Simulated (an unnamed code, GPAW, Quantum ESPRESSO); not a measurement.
## Bands by layer and vacuum level of the (110) face of bcc Li (6-atom slab)

Aim: the bands that angle-resolved photoemission would see on the (110) face of bcc Li (6-atom slab), and the vacuum level.

Method: DFT, PBEsol, plane-wave PAW, default files, scalar-relativistic, in the first sound run; inputs show where later runs differ, in the unnamed code, Quantum ESPRESSO 7.5 and GPAW 26.7.0.

Report form: the programs' logs are mostly left out.

### Step 1. The starting structure

It takes space group Im-3m (No. 229, cubic). Conventional cell: a = 3.509 Å, b = 3.509 Å, c = 3.509 Å, α = 90.00°, β = 90.00°, γ = 90.00°. Nearest to Li lie 8 Li at 3.04 Å.

### Step 2. The crystal that the slab is cut from

The crystal itself, as given and without relaxation, is the reference for what the surface changes.

Contents of input.yaml:

```yaml
crystal:
  lattice:
    - [-1.75465, 1.75465, 1.75465]
    - [1.75465, -1.75465, 1.75465]
    - [1.75465, 1.75465, -1.75465]
  atoms:
    - { symbol: Li, position: [0.0, 0.0, 0.0] }
kpoints:
  mp_grid: { grid: [16, 16, 16] }
scf:
  occupations: { method: fermi_dirac, width: 0.05 }
  n_extra_bands: 12
hamiltonian:
  xc: pbesol
  pseudopotentials: { kind: paw }
output:
  forces: true
  stress: true
  efg: { contact_densities: true }
  dos:
    projected: true
    de: 0.05
    e_range: [-30, 12]
    nscf_kmesh: { grid: [22, 22, 22] }
```

The run is started by

```sh
> dft run input.yaml --threads 4 --pin off --max-ram 12288MiB --backend cpu --events-out ev --progress --plain --runs-dir out
```

Run time: 2.6 s. Hardware: 4 threads of AMD EPYC 7R43, shared host; peak memory 0.34 GiB.

Numbers from this step:

```
free energy                                    : -202.9964 eV
energy at zero smearing                        : -202.9943 eV
smearing term TS                               : 0.004309 eV
Fermi energy                                   : 0.8167 eV
symmetry operations                            : 48
pressure                                       : -0.7986 GPa
zero of energy                                 : Fermi level
share of occupied states in no projected shell : 0.0882 of the occupied states in the window
DOS at the Fermi level                         : 0.485 states/eV/cell
```

This run's widths, added to any smearing of the DOS itself: Gaussian 0.3 eV, Lorentzian 0.1 eV plus 0.05 an eV of depth. The intensity by binding energy, zero at the Fermi level; values in % of the maximum within 13 eV:

```tsv
binding energy (eV)	21.2 eV	60 eV	1486.7 eV = 8047.8 eV
-1.43	1.07	1.07	1.08
-1.23	1.30	1.30	1.30
-1.12	1.44	1.45	1.45
-0.93	1.83	1.84	1.84
-0.72	2.46	2.46	2.46
-0.53	3.68	3.67	3.66
-0.42	4.94	4.91	4.90
-0.23	14.0	13.8	13.7
-0.03	48.0	47.3	47.0
0.17	87.2	86.3	85.9
0.28	95.9	95.2	94.9
0.47	100.0	99.9	99.8
0.68	99.1	99.5	99.6
0.78	98.2	98.7	98.9
0.97	95.7	96.5	96.8
1.18	92.5	93.4	93.8
1.38	88.8	89.9	90.3
1.48	86.8	87.9	88.4
1.68	82.5	83.7	84.1
1.88	77.8	79.0	79.4
2.08	72.7	73.8	74.2
2.17	70.0	71.1	71.5
2.38	64.1	65.1	65.5
2.58	57.7	58.6	59.0
2.77	50.4	51.2	51.5
2.88	46.3	47.1	47.4
3.08	37.1	37.7	38.0
3.27	25.9	26.3	26.5
3.38	19.8	20.1	20.3
3.58	9.66	9.81	9.88
3.77	4.73	4.80	4.83
3.98	2.91	2.95	2.97
4.08	2.43	2.46	2.48
4.28	1.80	1.83	1.84
4.47	1.42	1.44	1.45
4.67	1.16	1.17	1.18
4.78	1.05	1.07	1.08
4.97	0.890	0.903	0.907
```

The spectra weight each projected shell by its atomic cross section (Dirac–Hartree–Slater) and angular factor, for linear light with the analyser at 10° from the polarisation. Broadening, on top of any smearing of the DOS itself: a Gaussian of 0.3 eV and a Lorentzian of 0.1 eV plus 0.05 times the binding energy (full widths), Fermi edge at 300 K. Curves are cut 10 eV under the photon energy, above any shell that the free atom's threshold puts out of reach, or at the lower edge of the window: 5 eV at 21.2 eV, 5 eV at 60 eV, 5 eV at 1486.7 eV and 5 eV at 8047.8 eV. Dipole terms alone, which is rough above 3 keV; no background, satellites or final-state effects.

How the area divides among the shells (%):

```tsv
shell	21.2 eV	60 eV	1486.7 eV	8047.8 eV
Li 2s	98.7	99.6	100.0	100.0
```

Cross sections used, in Mb an electron:

```tsv
shell	21.2 eV	60 eV	1486.7 eV	8047.8 eV
Li 2s	0.47	0.060	1.1e-5	4.6e-8
```

At the Fermi level the DOS is 0.48 states/eV a cell.

### Step 3. Relaxation

System of this step: Li. The cell holds 6 atoms: 6 Li. Cell: a = 3.039 Å, b = 4.963 Å, c = 26.407 Å, α = 90.0°, β = 90.0°, γ = 144.7°. It derives from Li. How the cell was made: stoichiometric; both faces alike. Regions: L1, 1 atom (1 Li); L2, 1 atom (1 Li); L3, 1 atom (1 Li); mid, 1 atom (1 Li); rest, 2 atoms (2 Li). Vacuum lies along c.

The cut or typed positions aren't at rest, and spectra shift with geometry, so the relaxation comes first. 2 atoms are held to stand for the bulk.

Contents of input.yaml:

```yaml
crystal:
  lattice:
    - [3.0391429495, 0.0, 0.0]
    - [-4.0521905993, 2.8653314514, 0.0]
    - [0.0, 0.0, 26.4072491361]
  atoms:
    - { symbol: Li, position: [1.0, 1.0, 0.734921272] }
    - { symbol: Li, position: [1.0, 0.5, 0.640952763] }
    - { symbol: Li, position: [1.0, 1.0, 0.546984254] }
    - { symbol: Li, position: [1.0, 0.5, 0.453015746] }
    - { symbol: Li, position: [1.0, 1.0, 0.359047237] }
    - { symbol: Li, position: [1.0, 0.5, 0.265078728] }
kpoints:
  mp_grid: { grid: [16, 16, 1] }
scf:
  occupations: { method: fermi_dirac, width: 0.05 }
  n_extra_bands: 8
hamiltonian:
  xc: pbesol
  pseudopotentials: { kind: paw }
output:
  forces: true
  write_potential: true
  volumetric_format: []
relax:
  f_tol: 0.03
  max_steps: 45
  constraints: [{ sites: [2, 3] }]
```

Wall time 8.4 s (4 threads); peak memory 0.71 GiB; 32 s of CPU time.

The steps of the relaxation:

```tsv
step	energy less that of the first step (eV)	largest force component (eV/Å)
1	0.0000	0.1144
2	-0.0250	0.0269
3	-0.0273	0.0054
```

The run keeps the 8 symmetry operations that it works with, so distortions that break them were not tested.

The atoms that moved most (Å):

```tsv
atom	dx	dy	dz	length
Li1	0.000	0.000	-0.293	0.293
Li6	0.000	0.000	0.293	0.293
Li2	0.000	0.000	-0.103	0.103
Li5	0.000	0.000	0.103	0.103
```

The relaxed structure:

```xyz
6
Lattice="3.0391 0.0000 0.0000 -4.0522 2.8653 0.0000 0.0000 0.0000 26.4072" Properties=species:S:1:pos:R:3
Li   -1.0130    2.8653   19.1146
Li    1.0130    1.4327   16.8226
Li   -1.0130    2.8653   14.4443
Li    1.0130    1.4327   11.9629
Li   -1.0130    2.8653    9.5847
Li    1.0130    1.4327    7.2926
```

Numbers from this step:

* free energy: -1217.4538 eV
* energy at zero smearing: -1217.4422 eV
* smearing term TS: 0.02330 eV
* Fermi energy: -0.8388 eV
* symmetry operations: 8
* work function, upper face: 3.172 eV
* work function, lower face: 3.172 eV

The relaxation ends 4.6 meV an atom lower, with a largest force component of 0.0054 eV/Å on the free atoms.

### Step 4. Layer-resolved bands, DOS and potential

The main run: bands along the zone's path, each state's share in the top and middle regions, the DOS and the planar potential.

Contents of input.yaml:

```yaml
crystal:
  lattice:
    - [3.0391429495, 0.0, 0.0]
    - [-4.0521905993, 2.8653314514, 0.0]
    - [0.0, 0.0, 26.4072491361]
  atoms:
    - { symbol: Li, position: [1.0, 1.0, 0.7238392013] }
    - { symbol: Li, position: [1.0, 0.5, 0.6370444334] }
    - { symbol: Li, position: [1.0, 1.0, 0.546984254] }
    - { symbol: Li, position: [1.0, 0.5, 0.453015746] }
    - { symbol: Li, position: [1.0, 1.0, 0.3629555666] }
    - { symbol: Li, position: [1.0, 0.5, 0.2761607987] }
kpoints:
  mp_grid: { grid: [20, 20, 1] }
scf:
  occupations: { method: fermi_dirac, width: 0.05 }
  n_extra_bands: 9
hamiltonian:
  xc: pbesol
  pseudopotentials: { kind: paw }
output:
  forces: true
  write_potential: true
  volumetric_format: []
  efg: { contact_densities: true }
  dos:
    projected: true
    de: 0.05
    e_range: [-30, 12]
    method: { smearing: { sigma: 0.15, scheme: gaussian } }
  eigenstates:
    kpoints:
      - [0.5, 0.0, 0.0]
      - [0.45833333, 0.0, 0.0]
      - [0.41666667, 0.0, 0.0]
      - [0.375, 0.0, 0.0]
      - [0.33333333, 0.0, 0.0]
      - [0.29166667, 0.0, 0.0]
      # [... 32 more points ...]
      - [0.05, 0.05, 0.0]
      - [0.025, 0.025, 0.0]
    e_range: [-8.0, 4.0]
    unfold:
      supercell_matrix: [[1, 0, 0], [0, 1, 0], [0, 0, 1]]
      layers:
        axis: 3
        edges: [0.124687, 0.407985, 0.408085, 0.591914, 0.592014, 0.875313]
```

Run time: 6.7 s. Hardware: 4 threads; peak memory 0.79 GiB; 25 s of CPU time.

This step gave:

| Item | Value |
| --- | --- |
| free energy | -1217.4519 eV |
| energy at zero smearing | -1217.4399 eV |
| smearing term TS | 0.02391 eV |
| Fermi energy | -0.8281 eV |
| share of occupied states in no projected shell | 0.0909 of the occupied states in the window |
| DOS at the Fermi level | 2.893 states/eV/cell |
| work function, upper face | 3.171 eV |
| work function, lower face | 3.171 eV |

A(k,E), total over k along the path and E. Zero: Fermi level.

Ten even steps from '0' (0.0 eV⁻¹) to '9' (8.4 eV⁻¹), each cell a mean:
```
124310000000000011100000000000
115110000010000100100100000000
123110000110001001111110000110
123101000211012110153111001110
221111212113131001132112122022
100101122112941211222111221117
000211000112132112201111001112
000121111112012112101111111121
000011000121001332000211001120
000021121120000000000121211210
000002101210000000000022112200
000002221200000000000012222100
000000233000000000000002331000
000000000000000000000000000000
000000000000000000000000000000
000000000000000000000000000000
000000000000000000000000000000
000000000000000000000000000000
000000000000000000000000000000
000000000000000000000000000000
000000000000000000000000000000
000000000000000000000000000000
```
Columns: k along the path (Å⁻¹) from 0 to 6.74 (not evenly spaced); rows upwards: E (eV) from -7.7 to 2.65.

A(k,E), top over k along the path and E. Zero: Fermi level.

Ten even steps from '_' (0.00 eV⁻¹) to '@' (2.80 eV⁻¹), each cell a mean:
```
..::==--..______________________..::..______________________
....++::..__________..________....__..____..________________
....--......______....______..____............________::..__
..::--....::______::....__..::::..__..++--..::..____......__
--::........::::::....--..==..____....--::....::::::::..::::
..____::....::::::....::@@==......__::::::......::::......**
______::....______....::..--::......::__........____......::
______..::....::......::__..--....::..__........::::....::..
________....______..::..____..----::______--....____....::__
________::....::....::____________________..::..::....::..__
__________::..__..::..______________________::..__....::____
__________::::::::::________________________..::::::--______
____________::--::____________________________..----..______
____________________________________________________________
____________________________________________________________
____________________________________________________________
____________________________________________________________
____________________________________________________________
____________________________________________________________
____________________________________________________________
____________________________________________________________
____________________________________________________________
```
Columns: k along the path (Å⁻¹) from 0 to 6.74 (not evenly spaced); rows upwards: E (eV) from -7.7 to 2.65.

A(k,E), middle over k along the path and E. Zero: Fermi level.

Values in eV⁻¹, 12 rows by 16 columns, each cell a mean:
```
0.51 1.04 0.20 0.01 0.01 0.12 0.06 0.08 0.25 0.28 0.16 0.18 0.02 0.01 0.09 0.07
0.48 0.72 0.27 0.08 0.07 0.32 0.10 0.35 0.28 0.31 0.66 0.36 0.14 0.02 0.25 0.20
0.55 0.45 0.29 0.30 0.30 0.25 0.89 0.70 0.33 0.43 1.00 0.31 0.27 0.31 0.23 0.71
0.06 0.26 0.37 0.25 0.24 0.40 1.01 0.71 0.48 0.53 0.39 0.52 0.28 0.21 0.33 0.83
0.01 0.07 0.54 0.34 0.33 0.51 0.21 0.39 0.64 0.46 0.05 0.49 0.36 0.33 0.41 0.39
0.01 0.01 0.45 0.47 0.47 0.48 0.03 0.03 0.10 0.03 0.01 0.34 0.50 0.46 0.56 0.08
0.00 0.01 0.13 0.65 0.66 0.22 0.01 0.01 0.01 0.01 0.01 0.08 0.61 0.66 0.40 0.01
0.00 0.00 0.01 0.18 0.19 0.02 0.01 0.01 0.01 0.00 0.00 0.01 0.10 0.27 0.03 0.01
0.00 0.00 0.01 0.01 0.02 0.01 0.00 0.00 0.00 0.00 0.00 0.00 0.01 0.02 0.01 0.00
0.00 0.00 0.00 0.01 0.01 0.00 0.00 0.00 0.00 0.00 0.00 0.00 0.01 0.01 0.00 0.00
0.00 0.00 0.00 0.00 0.00 0.00 0.00 0.00 0.00 0.00 0.00 0.00 0.00 0.00 0.00 0.00
0.00 0.00 0.00 0.00 0.00 0.00 0.00 0.00 0.00 0.00 0.00 0.00 0.00 0.00 0.00 0.00
```
Columns: k along the path (Å⁻¹) from 0 to 6.74 (not evenly spaced); rows upwards: E (eV) from -7.7 to 2.65.

Peaks of A(k,E) at the labelled points: for each region the eleven nearest the zero at most, each over 6 % of that point's highest, and the highest may be left out; weight and spread sum the levels within three half widths or 0.3 eV, so near peaks share levels. Peaks of the spectral function, the first 40 of 51 rows:

```tsv
point	weight on	E (eV)	A (1/eV)	weight near the peak	rms spread of levels (eV)
(½,0)	total	0.26	3.537	2	0.148
(½,0)	total	0.54	3.602	2	0.148
(½,0)	total	1.26	3.34	1	0
(½,0)	total	2.2	3.334	1	0
(½,0)	top	0.26	1.032	0.717	0.144
(½,0)	top	0.54	1.527	0.717	0.144
(½,0)	top	1.26	0.986	0.292	0
(½,0)	top	2.2	1.05	0.314	0
(½,0)	middle	0.24	1.485	0.451	0
(½,0)	middle	0.52	0.548	0.565	0.118
(½,0)	middle	1.26	1.367	0.416	0
(½,0)	middle	2.2	1.232	0.371	0
Γ	total	-3.44	3.645	2	0.134
Γ	total	-3.18	3.703	2	0.134
Γ	total	-2.62	3.393	1	0
Γ	total	-1.84	3.31	1	0
Γ	total	-0.94	3.288	1	0
Γ	total	-0.02	3.392	1	0
Γ	total	0.44	3.365	1	0
Γ	top	-3.44	0.993	0.682	0.129
Γ	top	-3.18	1.506	0.682	0.129
Γ	top	-2.62	1.07	0.312	0
Γ	top	-1.84	1.106	0.334	0
Γ	top	-0.94	1.138	0.346	0
Γ	top	-0.02	1.461	0.436	0
Γ	top	0.44	1.251	0.37	0
Γ	middle	-3.44	1.655	0.635	0.111
Γ	middle	-3.18	0.689	0.635	0.111
Γ	middle	-2.62	1.251	0.376	0
Γ	middle	-1.84	1.094	0.331	0
Γ	middle	-0.94	1.001	0.307	0
Γ	middle	-0.02	0.44	0.121	0
Γ	middle	0.44	0.825	0.251	0
(0,½)	total	0.04	10.21	6	0.132
(0,½)	total	0.24	8.366	4	0.097
(0,½)	top	0.04	3.329	2.006	0.134
(0,½)	top	0.24	2.93	1.364	0.097
(0,½)	middle	0.04	3.551	1.986	0.128
(0,½)	middle	0.24	2.503	1.27	0.096
(½,½)	total	0.04	10.21	6	0.132
```

The DOS has structure finer than the step of the table below, so its rows give means over 0.5 eV, whole bins alone (the curve runs from -5.28 to 4.03 eV). Peaks (eV: height): total 0.33: 3.83, 3.23: 5.37; Li 2s -0.68: 2.31, 3.23: 2.21; Li 2p* 0.82: 2.22, 3.52: 3.79.

* holds the states left over by the projection beside any projected weight of its own. DOS against E, zero at the Fermi level; means over each step; values in states/eV/cell:

```tsv
E (eV)	total	Li 2s	Li 2p*
-4.5	0	0	0
-4.0	2.8e-4	2.8e-4	0
-3.5	0.209	0.208	7.1e-4
-3.0	0.883	0.876	0.00624
-2.5	1.32	1.30	0.0202
-2.0	1.57	1.52	0.0438
-1.5	1.93	1.84	0.0939
-1.0	2.16	1.97	0.187
-0.5	2.54	2.15	0.390
0.0	3.02	2.07	0.957
0.5	3.66	1.68	1.98
1.0	3.06	1.04	2.02
1.5	2.37	0.561	1.81
2.0	1.46	0.267	1.20
2.5	1.08	0.138	0.943
3.0	3.22	1.14	2.08
3.5	4.91	1.41	3.51
```

Sums over each group's atoms; a table of it gives point samples, which can step over narrow peaks. The DOS of the group by E, zero at the Fermi level; values in states/eV:

```tsv
E (eV)	other layers: Li 2s	layer 1: Li 2s	layer 2: Li 2s	layer 3: Li 2s	middle: Li 2s
-5.22	0	0	0	0	0
-4.83	0	0	0	0	0
-4.22	0	0	0	0	0
-3.83	7.4e-5	1.7e-5	5.7e-5	7.4e-5	7.4e-5
-3.42	0.0712	0.0168	0.0544	0.0672	0.0672
-2.83	0.342	0.107	0.235	0.145	0.145
-2.42	0.468	0.205	0.263	0.231	0.231
-2.02	0.492	0.222	0.270	0.243	0.243
-1.62	0.598	0.323	0.276	0.318	0.318
-1.02	0.625	0.347	0.277	0.348	0.348
-0.62	0.768	0.421	0.346	0.337	0.337
-0.23	0.743	0.412	0.331	0.333	0.333
-0.03	0.707	0.392	0.315	0.311	0.311
0.38	0.651	0.332	0.319	0.283	0.283
0.78	0.450	0.236	0.213	0.191	0.191
1.18	0.294	0.154	0.140	0.141	0.141
1.57	0.163	0.0874	0.0755	0.0734	0.0734
2.17	0.0596	0.0328	0.0268	0.0200	0.0200
2.58	0.0523	0.0268	0.0255	0.0212	0.0212
2.98	0.340	0.207	0.134	0.119	0.119
3.58	0.390	0.192	0.198	0.220	0.220
3.98	0.223	0.122	0.102	0.134	0.134
```

This run's widths, added to any smearing of the DOS itself: Gaussian 0.2 eV, Lorentzian 0.1 eV plus 0.05 an eV of depth. Table of intensity by binding energy, zero at the Fermi level; values in % of the maximum within 13 eV:

```tsv
binding energy (eV)	21.2 eV	40.8 eV	60 eV	1486.7 eV	9251.7 eV
-1.43	0.998	0.970	0.970	1.02	1.03
-1.12	1.35	1.31	1.31	1.37	1.38
-0.93	1.71	1.67	1.67	1.73	1.74
-0.62	2.72	2.67	2.67	2.73	2.75
-0.33	5.90	5.83	5.82	5.84	5.85
-0.12	20.9	20.7	20.7	20.3	20.2
-0.03	45.4	45.1	45.0	44.0	43.8
0.17	91.9	91.5	91.3	89.6	89.3
0.47	97.5	97.1	97.1	96.9	96.9
0.68	99.9	99.9	99.9	100.0	99.9
0.97	89.1	88.0	88.0	91.1	91.8
1.27	82.0	80.7	80.8	84.7	85.6
1.48	80.7	78.9	79.0	84.0	85.1
1.77	72.9	70.1	70.2	76.6	77.8
2.08	61.7	57.2	57.3	66.0	67.4
2.38	55.9	50.8	50.9	60.5	62.1
2.58	48.8	43.1	43.2	53.5	55.1
2.88	37.0	30.6	30.7	41.6	43.3
3.17	24.8	19.4	19.4	28.8	30.4
3.38	14.8	11.1	11.1	17.6	18.8
3.67	5.14	4.00	4.01	6.05	6.42
3.98	2.36	1.97	1.97	2.68	2.80
4.17	1.71	1.46	1.46	1.91	1.99
4.47	1.19	1.03	1.03	1.31	1.36
4.78	0.890	0.783	0.785	0.978	1.01
4.97	0.755	0.669	0.670	0.827	0.853
5.28	0.607	0.542	0.542	0.662	0.682
```

Maxima picked by a test of local sharpness, so broad peaks and shoulders can be missing; peaks within 0.45 eV of a curve's cut are left out. Valence peaks, by row:

```tsv
photon energy (eV)	binding energy (eV)	height (% of the maximum within 13 eV)	main shell	its share (%)
21.2	0.65	100	Li 2s	97.87
21.2	0.35	98.36	Li 2s	96.76
40.8	0.65	100	Li 2s	98.98
40.8	0.3	97.92	Li 2s	98.32
60	0.65	100	Li 2s	99.23
60	0.35	97.79	Li 2s	98.82
1487	0.7	100	Li 2s	99.96
9252	0.7	100	Li 2s	99.99
```

The planar mean, electrostatic potential oscillates, so the rows of the table below give means over windows of 2.35 Å about each position, cut where the curve ends. Its maxima inside the range that stand out by 2 % of the span (Å: eV): 8.5: 1.49, 10.7: 1.69, 13.2: 1.90, 15.7: 1.69, 17.9: 1.49. Its minima: 7.3: -4.25, 9.5: -3.93, 12.0: -3.96, 14.4: -3.96, 16.9: -3.93, 19.1: -4.25.

From the Fermi level. The planar mean, electrostatic potential by z; means over each step:

```tsv
z (Å)	planar mean, electrostatic potential (eV)
1.18	3.17
3.53	3.15
5.88	1.40
8.23	-0.968
10.58	-0.646
12.93	-0.424
15.28	-0.676
17.63	-0.866
19.98	-0.210
22.33	3.10
24.68	3.17
```

Table of broadened DOS, unweighted empty DOS by E, zero at the Fermi level; read off at these points:

```tsv
E (eV)	broadened DOS, unweighted empty DOS (states/eV/cell)
-0.93	2.4e-5
-0.82	1.8e-4
-0.62	0.00544
-0.53	0.0220
-0.33	0.203
-0.23	0.467
-0.03	1.50
0.07	2.16
0.28	3.20
0.38	3.46
0.47	3.56
0.57	3.56
0.68	3.49
0.88	3.25
0.97	3.10
1.18	2.81
1.27	2.67
1.48	2.39
1.57	2.23
1.77	1.88
1.88	1.70
2.08	1.39
2.17	1.27
2.38	1.15
2.48	1.15
2.67	1.43
2.77	1.80
2.98	3.02
3.08	3.71
3.27	4.66
3.38	4.83
```

Recipe: projected DOS times atomic cross section and asymmetry factor (linear light, 54.7° from the polarisation), occupied states only, Fermi edge at 20 K, a Lorentzian width of 0.1 eV growing by 0.05 eV per eV of binding energy, and a resolution of 0.2 eV. Each atom is damped by exp[−depth/(λ cos θ)], θ = 75° from the normal, λ from the universal curve. Curves are cut 10 eV under the photon energy, above any shell that the free atom's threshold puts out of reach, or at the lower edge of the window: 5.3 eV at 21.2 eV, 5.3 eV at 40.8 eV, 5.3 eV at 60 eV, 5.3 eV at 1486.7 eV and 5.3 eV at 9251.7 eV. A star in tables and legends marks shells that hold the states left over by the projection (9.1 % of the filled ones), a stand-in for orbitals that the files don't project on. Matrix elements of the solid and inelastic losses aren't modelled, nor non-dipole terms, which matter above 3 keV.

Share of each shell in the spectrum's area (%), by photon energy:

```tsv
shell	21.2 eV	40.8 eV	60 eV	1486.7 eV	9251.7 eV
Li 2s	98.4	99.2	99.4	100.0	100.0
Li 2p*	1.6	0.8	0.6	0.0	0.0
```

(Continued in part 2 of 2.)

[Logs are printed without paths, hosts, clocks, repeated set-up lines and the standing remarks that a program may print on its own settings, such as how far it seeks lower states.]

[Hosts, paths, dates, database ids (printed as entryN), source tags and the programs' standing remarks are cut or masked in the printed files.]

[Maps of the electrostatic potential energy from the unnamed code leave out the sawtooth potential of an applied field or a dipole correction, so their vacuum need not be flat; work functions include it.]
